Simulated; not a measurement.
# How many bands does the GW gap of MoS2 (layers cut from the bulk crystal) need?

How do accuracy and time trade against each other in G0W0 on MoS2 (layers cut from the bulk crystal)?

Program: an electronic-structure code. Level of theory: G0W0 on PBEsol, plane waves, PAW. Results are calculated unless marked as measured.

## 1. Set-up

The cell holds 3 atoms: 2 S and 1 Mo. Cell: a = 3.117 Å, b = 3.117 Å, c = 29.500 Å, α = 90.0°, β = 90.0°, γ = 120.0°. It derives from MoS2. Vacuum lies along c.

The structure was relaxed with PBEsol-D3(BJ). The runs that relaxed it are not among those shown. The default PAW set here is soft_2. Its files were made with PBE. The Coulomb interaction is cut off across the vacuum.

## 2. 132 empty bands, screening to 38 eV

Now the one-shot GW correction: screening in the RPA, then the self-energy of the levels asked for.

Input file input.yaml:

```yaml
crystal:
  lattice:
    - [3.1169016631, 0.0, 0.0]
    - [-1.5584508316, 2.6993160213, 0.0]
    - [0.0, 0.0, 29.5]
  atoms:
    - { symbol: S, position: [0.75, 0.25, 0.4469784991] }
    - { symbol: Mo, position: [0.0833333333, 0.9166666667, 0.499998919] }
    - { symbol: S, position: [0.75, 0.25, 0.5530215009] }
  periodic: [true, true, false]
kpoints:
  mp_grid: { grid: [9, 9, 1] }
hamiltonian:
  xc: pbesol
scf:
  occupations: { method: fixed }
gw:
  n_empty_bands: 132
  ecut_chi: 38
  qp_bands: [v2, c2]
  qp_kpoints: band_edges
  screening: { model: contour_deformation }
```

Run with:

```bash
$ dft run input.yaml --threads 3 --pin off --max-ram 92160MiB --backend cuda --events-out ev --progress --plain --runs-dir out --devices 1 --max-vram 13GiB
```

Numbers of over 12 decimals in the logs are rounded to 6 here.

The program printed:

```text
Warning: the atoms were moved onto the symmetric positions of the space group found under crystal.symmetry.tolerance 1.0e-5 (fractional; no operation is sought that the atoms, as they stand in a round, miss by more than twice it, and no atom is moved by as much as it), and the run uses the moved positions. Before a round's move an operation carried an atom to 4.25e-5 Å from where it should land, the largest such dist [...]
GPUs: using 1 of 1 available (devices: 1).
Engine: dft, x86_64-unknown-linux-gnu
Pseudopotentials: kind: paw
Pseudopotential: S, paw, valence charge 6, recommended cutoff 420 eV (normal), S.paw
Pseudopotential: Mo, paw, valence charge 14, recommended cutoff 420 eV (normal), Mo.paw
Functional definition: PBEsol
  exchange = pbesol_x
  correlation = pbesol_c
device memory: the entry about to start is reckoned to put 1.1 GiB on a device that reports 37.5 GiB free (of which the cap on the GPU budget leaves the run 13.0 GiB)
GPU FFT provider: cuFFT
GPU libraries: cuBLAS 13.8.2, cuFFT 12.4.0, cuSOLVER 12.3.4
Crystal: 3 atoms, lattice volume = 248.198 Å³
Basis set: ecut = 420 eV, 4803 PW (Γ)
Bands: 17, of which v1, the nominal top of the filled ones, is band 13 counted from 1 (12 counted from 0)
Symmetry: 12 space group operations
Space group: P-6m2 (ITA 187), of the structure as read, at distance tolerance 6.3e-5 Å
k-points: 12 of 81 (time reversal used)
Non-local potential: S, projectors of the file, l = 0: 2, l = 1: 2, l = 2: 2
Non-local potential: Mo, projectors of the file, l = 0: 3, l = 1: 2, l = 2: 2, l = 3: 1
PAW form: soft (Blöchl's): semilocal exchange-correlation on the pseudo side does not see the compensation charge
PAW frozen core: S, regenerated for the run's functional, and the local potential with it (the file was generated under x = pbe(κ = 0.804, μ = 0.219515), c = pbe(β = 0.066725))
PAW frozen core: Mo, regenerated for the run's functional, and the local potential with it (the file was generated under x = pbe(κ = 0.804, μ = 0.219515), c = pbe(β = 0.066725))
PAW one-centre angular grid: S, 110 points (default); XC on 64 Gauss nodes
PAW one-centre angular grid: Mo, 590 points (default); XC on 64 Gauss nodes
Initial density: superposition of atomic densities (neutral atoms: chi_scale 0, normalization atom), corrected by the library's trained network
Initial wavefunctions: pseudopotential atomic-orbital guess
GPU buffer pool allocated for 115200 grid points (all kernels)
GPU transforms: local potential and band sums: pruned to the plane-wave sphere, on 24×24×200
Functional: x = pbesol(κ = 0.804, μ = 0.123457), c = pbesol(β = 0.046)
SCF iter   1: F=—  HF=-6670.133702 eV  |F-HF|=—  |Δ(HF+E_count)|=         —  Δρ=3.44e-3  dr2=3.98e-2  ethr=1.77e-3  ⟨swp⟩=7.5  Hψ=1446  notcnv=0  defer=23
preconditioner: auto → none  [insulator: Δε(μ)=1.895 eV  Ē_g=8.259 eV  n_scr=16 (ndim 8)  ℏωp=10.0 eV  f_vac=0.761  ε∞_Penn≈2.5]
SCF iter   2: F=—  HF=-6670.157008 eV  |F-HF|=—  |Δ(HF+E_count)|=   2.33e-2  Δρ=4.58e-3  dr2=1.62e-1  ethr=1.53e-4  ⟨swp⟩=4.7  Hψ=601  notcnv=0  defer=24
SCF iter   3: F=—  HF=-6670.135366 eV  |F-HF|=—  |Δ(HF+E_count)|=   2.16e-2  Δρ=1.33e-3  dr2=4.53e-3  ethr=1.53e-4  ⟨swp⟩=3.8  Hψ=388  notcnv=0  defer=24
SCF iter   4: F=—  HF=-6670.136548 eV  |F-HF|=—  |Δ(HF+E_count)|=   1.18e-3  Δρ=3.41e-4  dr2=1.98e-4  ethr=1.74e-5  ⟨swp⟩=2.9  Hψ=454  notcnv=0  defer=24
SCF iter   5: F=—  HF=-6670.136698 eV  |F-HF|=—  |Δ(HF+E_count)|=   1.49e-4  Δρ=6.71e-5  dr2=2.20e-5  ethr=7.63e-7  ⟨swp⟩=3.7  Hψ=508  notcnv=0  defer=24
SCF iter   6: F=—  HF=-6670.136697 eV  |F-HF|=—  |Δ(HF+E_count)|=   8.28e-7  Δρ=2.19e-5  dr2=2.77e-6  ethr=8.46e-8  ⟨swp⟩=2.2  Hψ=326  notcnv=0  defer=23
SCF iter   7: F=-6670.136697 eV  HF=-6670.136697 eV  |F-HF|=6.99e-9  |Δ(HF+E_count)|=   1.20e-7  Δρ=4.50e-6  dr2=3.80e-8  ethr=3.85e-10  ⟨swp⟩=10.8  Hψ=1534  notcnv=0
SCF 1 converged in 7 iterations: F = -6670.136697 eV  dr2 = 3.80e-8
  greatest PAW one-centre occupation: 0.999 electrons in one spin orbital (limit 2), on the Mo atom at site 1 (counted from 0), in its partial waves of l = 0
device memory: the entry about to start is reckoned to put 1.2 GiB (of the 1.3 GiB reckoned in all, the device holds 0.1 GiB already) on a device that reports 42.5 GiB free (of which the cap on the GPU budget leaves the run 12.9 GiB)
NSCF: frozen V_eff on 12 k-points, pencils in batches of 32, up to order 68
the band table was solved once the SCF had ended and its energy, with any forces and stress, was formed, with the checks that follow a solve (1872 applications of the Hamiltonian). They found nothing against the state; the energy, forces and stress were not computed again (output.eigenvalues in the input reference)
device memory: the entry about to start is reckoned to put 4.4 GiB on a device that reports 41.9 GiB free (of which the cap on the GPU budget leaves the run 13.0 GiB)
NSCF: frozen V_eff on 12 k-points
G₀W₀ screening: q 1/12
[... further progress lines ...]
device memory: the entry about to start is reckoned to put 0.6 GiB on a device that reports 41.9 GiB free (of which the cap on the GPU budget leaves the run 13.0 GiB)
NSCF: frozen V_eff on 1 k-points
SCF converged after 7 iterations
Free energy (F): -6670.136697 eV
Harris-Foulkes:  -6670.136697 eV  (|F-HF|=6.99e-9)
Internal energy: -6670.136697 eV  (E = F + TS)
E sigma→0 (E₀):  -6670.136697 eV
Fermi energy:    -5.936435 eV
--- Per-component energies (eV) ---
  E_band       = -576.468642
  E_kinetic    = 657.634230
  E_local      = -45016.396965  (includes V_loc(G=0)·N_el)
  E_nonlocal   = 201.463375
  E_hartree    = 22070.337955
  E_xc         = -376.064383
  E_vxc        = -405.044755  (∫ρ·V_xc dr)
  E_paw        = -4311.980401  (= ΣΔE_a)
  E_vpaw       = -154.815185  (= ΣTr[D̂ρ^β])
  E_aug_tail   = 0.000033  (compensation charges beyond the density's cutoff)
  E_ewald      = 20104.536261
  E_core_change = 0.333198  (= ΣΔE_core)
  E_smearing   = -0.000000  (= −TS)
  E_closure    = -0.000000  (closes the sum)
  Σ components = -6670.136697   (vs F -6670.136697, Δ=0.00e0)
--- Band table (eV; the first three rows and the last of 12) ---
  k-point 0: bands = [... 9 lower, -7.8749, -7.3539, -7.3539, -6.1011, -2.9853, -2.9853, -2.7228, -2.7228]
  k-point 1: bands = [... 9 lower, -8.3215, -7.6548, -7.0175, -6.1753, -3.2440, -3.2002, -2.9401, -2.6623]
  k-point 2: bands = [... 9 lower, -8.2617, -7.7808, -7.1945, -6.6072, -3.7528, -3.3445, -3.0279, -2.0577]
  k-point 11: bands = [... 9 lower, -9.5146, -8.9435, -8.1760, -5.9364, -4.0411, -2.9298, -2.1767, -0.7011]
--- G₀W₀: contour deformation, 6 samples at zero and on the imaginary axis and 2 off it, 81 q-points, 132 empty bands' worth ---
  eigenvalues of the whole cell's RPA ε∞ on this k-mesh (on a slab, of 1 + 4πα/V) = 1.1676, 3.8691, 3.8691; static W/v taken at q = 0 is 0.474428
  gw.qp_kpoints: band_edges: 12 of 12 stored k-points solved, in 1 pass; an edge of the gap read off the rows below is read off those points alone
    ik  band        ε_KS         Σx   Σc(E_QP)       V_xc       Z   E_QP_lin       E_QP  E_QP is
     0    12     -7.3539   -20.3517     1.8649   -18.8486  0.7338    -6.9949    -6.9921  root
     0    13     -6.1011   -18.5191     1.2765   -17.5145  0.7337    -5.8307    -5.8293  root
     0    14     -2.9853   -13.6835    -3.6146   -18.4664  0.7355    -1.7715    -1.8170  root
     0    15     -2.9853   -13.6835    -3.6146   -18.4664  0.7355    -1.7715    -1.8170  root
     1    12     -7.0175   -18.5955     2.2682   -16.3684  0.7374    -6.9764    -6.9764  root
     1    13     -6.1753   -18.8454     1.3320   -17.8101  0.7328    -5.8803    -5.8786  root
     1    14     -3.2440   -13.3469    -3.4802   -17.8829  0.7304    -2.1483    -2.1882  root
     1    15     -3.2002   -13.7418    -3.6821   -18.6115  0.7409    -1.9681    -2.0126  root
     2    12     -7.1945   -18.0639     2.5766   -15.3928  0.7320    -7.2891    -7.2889  root
     2    13     -6.6072   -19.2705     1.5363   -18.0551  0.7283    -6.2886    -6.2864  root
     2    14     -3.7528   -13.1467    -3.4273   -17.6222  0.7378    -2.6705    -2.7046  root
     2    15     -3.3445   -14.4098    -3.4756   -19.0310  0.7282    -2.1525    -2.1989  root
     3    12     -7.1667   -19.5950     2.2939   -17.4886  0.7310    -6.9801    -6.9792  root
     3    13     -7.0072   -18.8277     1.6871   -17.4060  0.7263    -6.7435    -6.7418  root
     3    14     -3.5500   -15.4059    -3.6497   -20.3023  0.7280    -2.2495    -2.3032  root
     3    15     -3.5480   -13.9661    -3.7192   -18.8200  0.7305    -2.3689    -2.4131  root
     4    12     -6.8067   -18.9653     2.2637   -16.8133  0.7379    -6.6954    -6.6951  root
     4    13     -6.7046   -18.2282     1.6769   -16.7169  0.7368    -6.5397    -6.5391  root
     4    14     -3.4756   -16.5526    -3.9610   -21.8661  0.7228    -2.0538    -2.1231  root
     4    15     -3.0705   -15.1596    -4.1789   -20.5612  0.7165    -1.7792    -1.8478  root
     5    12     -6.8413   -18.3858     2.4114   -15.9506  0.7388    -6.8651    -6.8650  root
     5    13     -6.4323   -19.3130     1.4734   -18.1672  0.7298    -6.1069    -6.1047  root
     5    14     -3.7224   -13.1240    -3.3451   -17.5048  0.7380    -2.6536    -2.6867  root
     5    15     -3.3327   -13.8315    -3.8174   -18.8678  0.7440    -2.0679    -2.1138  root
[...]
10    12     -7.8768   -19.3599     2.9354   -16.4072  0.7129    -7.8942    -7.8942  root
    10    13     -6.2354   -19.1860     1.1300   -18.4627  0.7348    -5.8317    -5.8287  root
    10    14     -3.6954   -15.9045    -3.4900   -20.6371  0.7291    -2.4002    -2.4528  root
    10    15     -2.7173   -12.8443    -4.0698   -18.0910  0.7340    -1.4899    -1.5404  root
    11    12     -8.1760   -19.9780     3.0905   -16.9116  0.7004    -8.1518    -8.1518  root
    11    13     -5.9364   -19.2344     0.8274   -18.8721  0.7368    -5.4747    -5.4713  root
    11    14     -4.0411   -16.1550    -3.2581   -20.6778  0.7350    -2.7295    -2.7765  root
    11    15     -2.9298   -12.5249    -3.9935   -17.6781  0.7377    -1.7244    -1.7701  root
```

Run time: 37 s. Hardware: 1 × NVIDIA H100 80GB HBM3 (shared by 6 runs) with 3 threads of AMD EPYC 7R13 (Zen 3), shared host; peak memory 1.2 GiB.

Numbers from this step:

- bands summed: 145
- plane waves in the screening matrix: 155
- q-points in the mesh: 81
- G0W0 gap on the mesh: 2.600 eV
- k of the valence top: 0.3333, 0.3333, 0
- k of the conduction bottom: 0.1111, 0.2222, 0
- starting gap on the mesh: 1.895 eV
- Z at the valence top: 0.7368
- Z at the conduction bottom: 0.7398
- least direct G0W0 gap on the computed points: 2.695 eV

The gap on the mesh goes from 1.90 eV to 2.60 eV, a correction of +0.70 eV, though a band edge has moved to another state.

## 3. 330 empty bands, screening to 70 eV

Another rung: the empty bands reach about as high as the screening cutoff, so the two stay in balance.

Changes to input.yaml since step 2:

```diff
@@ -16,5 +16,6 @@
   occupations: { method: fixed }
+  convergence: { dr2_threshold: 1.0e-10 }
 gw:
-  n_empty_bands: 132
-  ecut_chi: 38
+  n_empty_bands: 330
+  ecut_chi: 70.0
   qp_bands: [v2, c2]
```

The program printed:

```text
[...]
GPUs: using 1 of 1 available (devices: 1).
[...]
GPU FFT provider: cuFFT
GPU libraries: cuBLAS 13.8.2, cuFFT 12.4.0, cuSOLVER 12.3.4
Crystal: 3 atoms, lattice volume = 248.198 Å³
Basis set: ecut = 420 eV, 4803 PW (Γ)
Bands: 17, of which v1, the nominal top of the filled ones, is band 13 counted from 1 (12 counted from 0)
[... 1 set-up line as in the run before ...]
[...]
k-points: 12 of 81 (time reversal used)
[...]
GPU buffer pool allocated for 115200 grid points (all kernels)
[...]
SCF iter   1: F=—  HF=-6670.133702 eV  |F-HF|=—  |Δ(HF+E_count)|=         —  Δρ=3.44e-3  dr2=3.98e-2  ethr=1.77e-3  ⟨swp⟩=7.5  Hψ=1446  notcnv=0  defer=23
[...]
SCF iter  10: F=-6670.136697 eV  HF=-6670.136697 eV  |F-HF|=1.55e-11  |Δ(HF+E_count)|=  7.91e-11  Δρ=3.57e-8  dr2=3.49e-12  ethr=1.00e-12  ⟨swp⟩=2.0  Hψ=710  notcnv=0
SCF 1 converged in 10 iterations: F = -6670.136697 eV  dr2 = 3.49e-12
[...]
NSCF: frozen V_eff on 12 k-points, pencils in batches of 32, up to order 68
[...]
NSCF: frozen V_eff on 12 k-points
G₀W₀ screening: q 1/12
[... further progress lines ...]
[...]
SCF converged after 10 iterations
Free energy (F): -6670.136697 eV
[...]
Internal energy: -6670.136697 eV  (E = F + TS)
E sigma→0 (E₀):  -6670.136697 eV
Fermi energy:    -5.936557 eV
[...]
--- Band table (eV; the first three rows and the last of 12) ---
  k-point 0: bands = [... 9 lower, -7.8749, -7.3540, -7.3540, -6.1012, -2.9854, -2.9854, -2.7229, -2.7229]
  k-point 1: bands = [... 9 lower, -8.3216, -7.6548, -7.0176, -6.1754, -3.2441, -3.2003, -2.9402, -2.6624]
  k-point 2: bands = [... 9 lower, -8.2618, -7.7809, -7.1945, -6.6073, -3.7529, -3.3446, -3.0280, -2.0578]
  k-point 11: bands = [... 9 lower, -9.5146, -8.9435, -8.1760, -5.9366, -4.0413, -2.9299, -2.1768, -0.7012]
[...]
0    12     -7.3540   -20.3517     1.5308   -18.8486  0.7261    -7.3263    -7.3262  root
     0    13     -6.1012   -18.5192     0.9718   -17.5145  0.7268    -6.1341    -6.1341  root
     0    14     -2.9854   -13.6835    -3.9513   -18.4663  0.7273    -2.1335    -2.1538  root
     0    15     -2.9854   -13.6835    -3.9513   -18.4663  0.7273    -2.1335    -2.1538  root
     1    12     -7.0176   -18.5954     1.9740   -16.3683  0.7302    -7.2722    -7.2707  root
     1    13     -6.1754   -18.8455     1.0201   -17.8101  0.7257    -6.1907    -6.1907  root
     1    14     -3.2441   -13.3469    -3.7935   -17.8829  0.7222    -2.4843    -2.5016  root
     1    15     -3.2003   -13.7418    -4.0069   -18.6115  0.7333    -2.3167    -2.3375  root
[...]
11    12     -8.1760   -19.9780     2.8176   -16.9117  0.6935    -8.4271    -8.4247  root
    11    13     -5.9366   -19.2345     0.4839   -18.8721  0.7295    -5.8153    -5.8151  root
    11    14     -4.0413   -16.1551    -3.6222   -20.6779  0.7271    -3.1202    -3.1407  root
    11    15     -2.9299   -12.5249    -4.2858   -17.6781  0.7314    -2.0394    -2.0625  root
```

Elapsed: 81 s, on 1 × NVIDIA H100 80GB HBM3 (shared by 6 runs) with 3 threads; peak memory 1.6 GiB; 2.1 min of CPU time.

Numbers from this step:

* bands summed: 343
* plane waves in the screening matrix: 317
* q-points in the mesh: 81
* G0W0 gap on the mesh: 2.638 eV
* k of the valence top: 0.3333, 0.3333, 0
* k of the conduction bottom: 0.1111, 0.2222, 0
* starting gap on the mesh: 1.895 eV
* Z at the valence top: 0.7295
* Z at the conduction bottom: 0.7326
* least direct G0W0 gap on the computed points: 2.674 eV

Against the run with 9×9×1 mesh, 132 empty bands, screening to 38 eV, the gap moves by +0.04 eV.

## 4. The runs together

Times are wall times on 1 × NVIDIA H100 80GB HBM3 (shared by 6 runs) with 3 threads of AMD EPYC 7R13 (Zen 3), shared host, good to a factor of about two.

```tsv
mesh	files	frequency	bands summed	cutoff (eV)	start (eV)	G0W0 (eV)	time	host memory (GiB)
9×9×1	default PAW	contour deformation	145	38	1.895	2.600	37 s	1.2
9×9×1	default PAW	contour deformation	343	70	1.895	2.638	81 s	1.6
```

The parts of the quasiparticle energy at the two band edges (eV; QP = start + Σx + Σc − Vxc):

```tsv
run	edge	start	Σx	Σc	Vxc	Z	QP
145 bands	valence top	-5.94	-19.23	0.83	-18.87	0.74	-5.47
145 bands	conduction bottom	-3.95	-13.49	-3.34	-17.90	0.74	-2.87
343 bands	valence top	-5.94	-19.23	0.48	-18.87	0.73	-5.82
343 bands	conduction bottom	-3.95	-13.49	-3.64	-17.90	0.73	-3.18
```

 Where G0W0 reorders the edges (145 bands and 343 bands), the two states listed lie further apart at the start than the starting gap.

## 5. What came out

```
145 bands, 38 eV                    : 2.600 eV
343 bands, 70 eV                    : 2.638 eV
estimated limit in bands and cutoff : 2.66 eV
mesh and start                      : 9×9×1, PBEsol
```

A line in one over the bands through the two rungs gives 2.66 eV, +0.02 eV from the top rung; with two points alone it is an unchecked estimate. The rungs stand 0.06 eV (145 bands) and 0.02 eV (343 bands) from it. From 145 to 343 bands the gap moves by +0.04 eV while the time grows 2.2-fold. Σc changes by −0.34 eV at the valence top and −0.31 eV at the conduction bottom, so the levels themselves move more than the gap between them. The mesh in the plane is coarse for a sheet; gap and any exciton binding can still move on denser ones. The many-body steps are scalar-relativistic: spin-orbit coupling is not in them.

[Paths, hosts, dates, memory and timing lines, banners, echoed tables and standing remarks are left out of the program output.]

[Logs are printed without paths, hosts, clocks, repeated set-up lines and the standing remarks that a program may print on its own settings, such as how far it seeks lower states.]

[Runs of the session that timed out or met a known fault of the program may be left out.]

[Cells called generated may have been cut or substituted from an entry of the Crystallography Open Database or the Materials Project.]

[Hosts, paths, dates, database ids (printed as entryN), source tags and the programs' standing remarks are cut or masked in the printed files.]
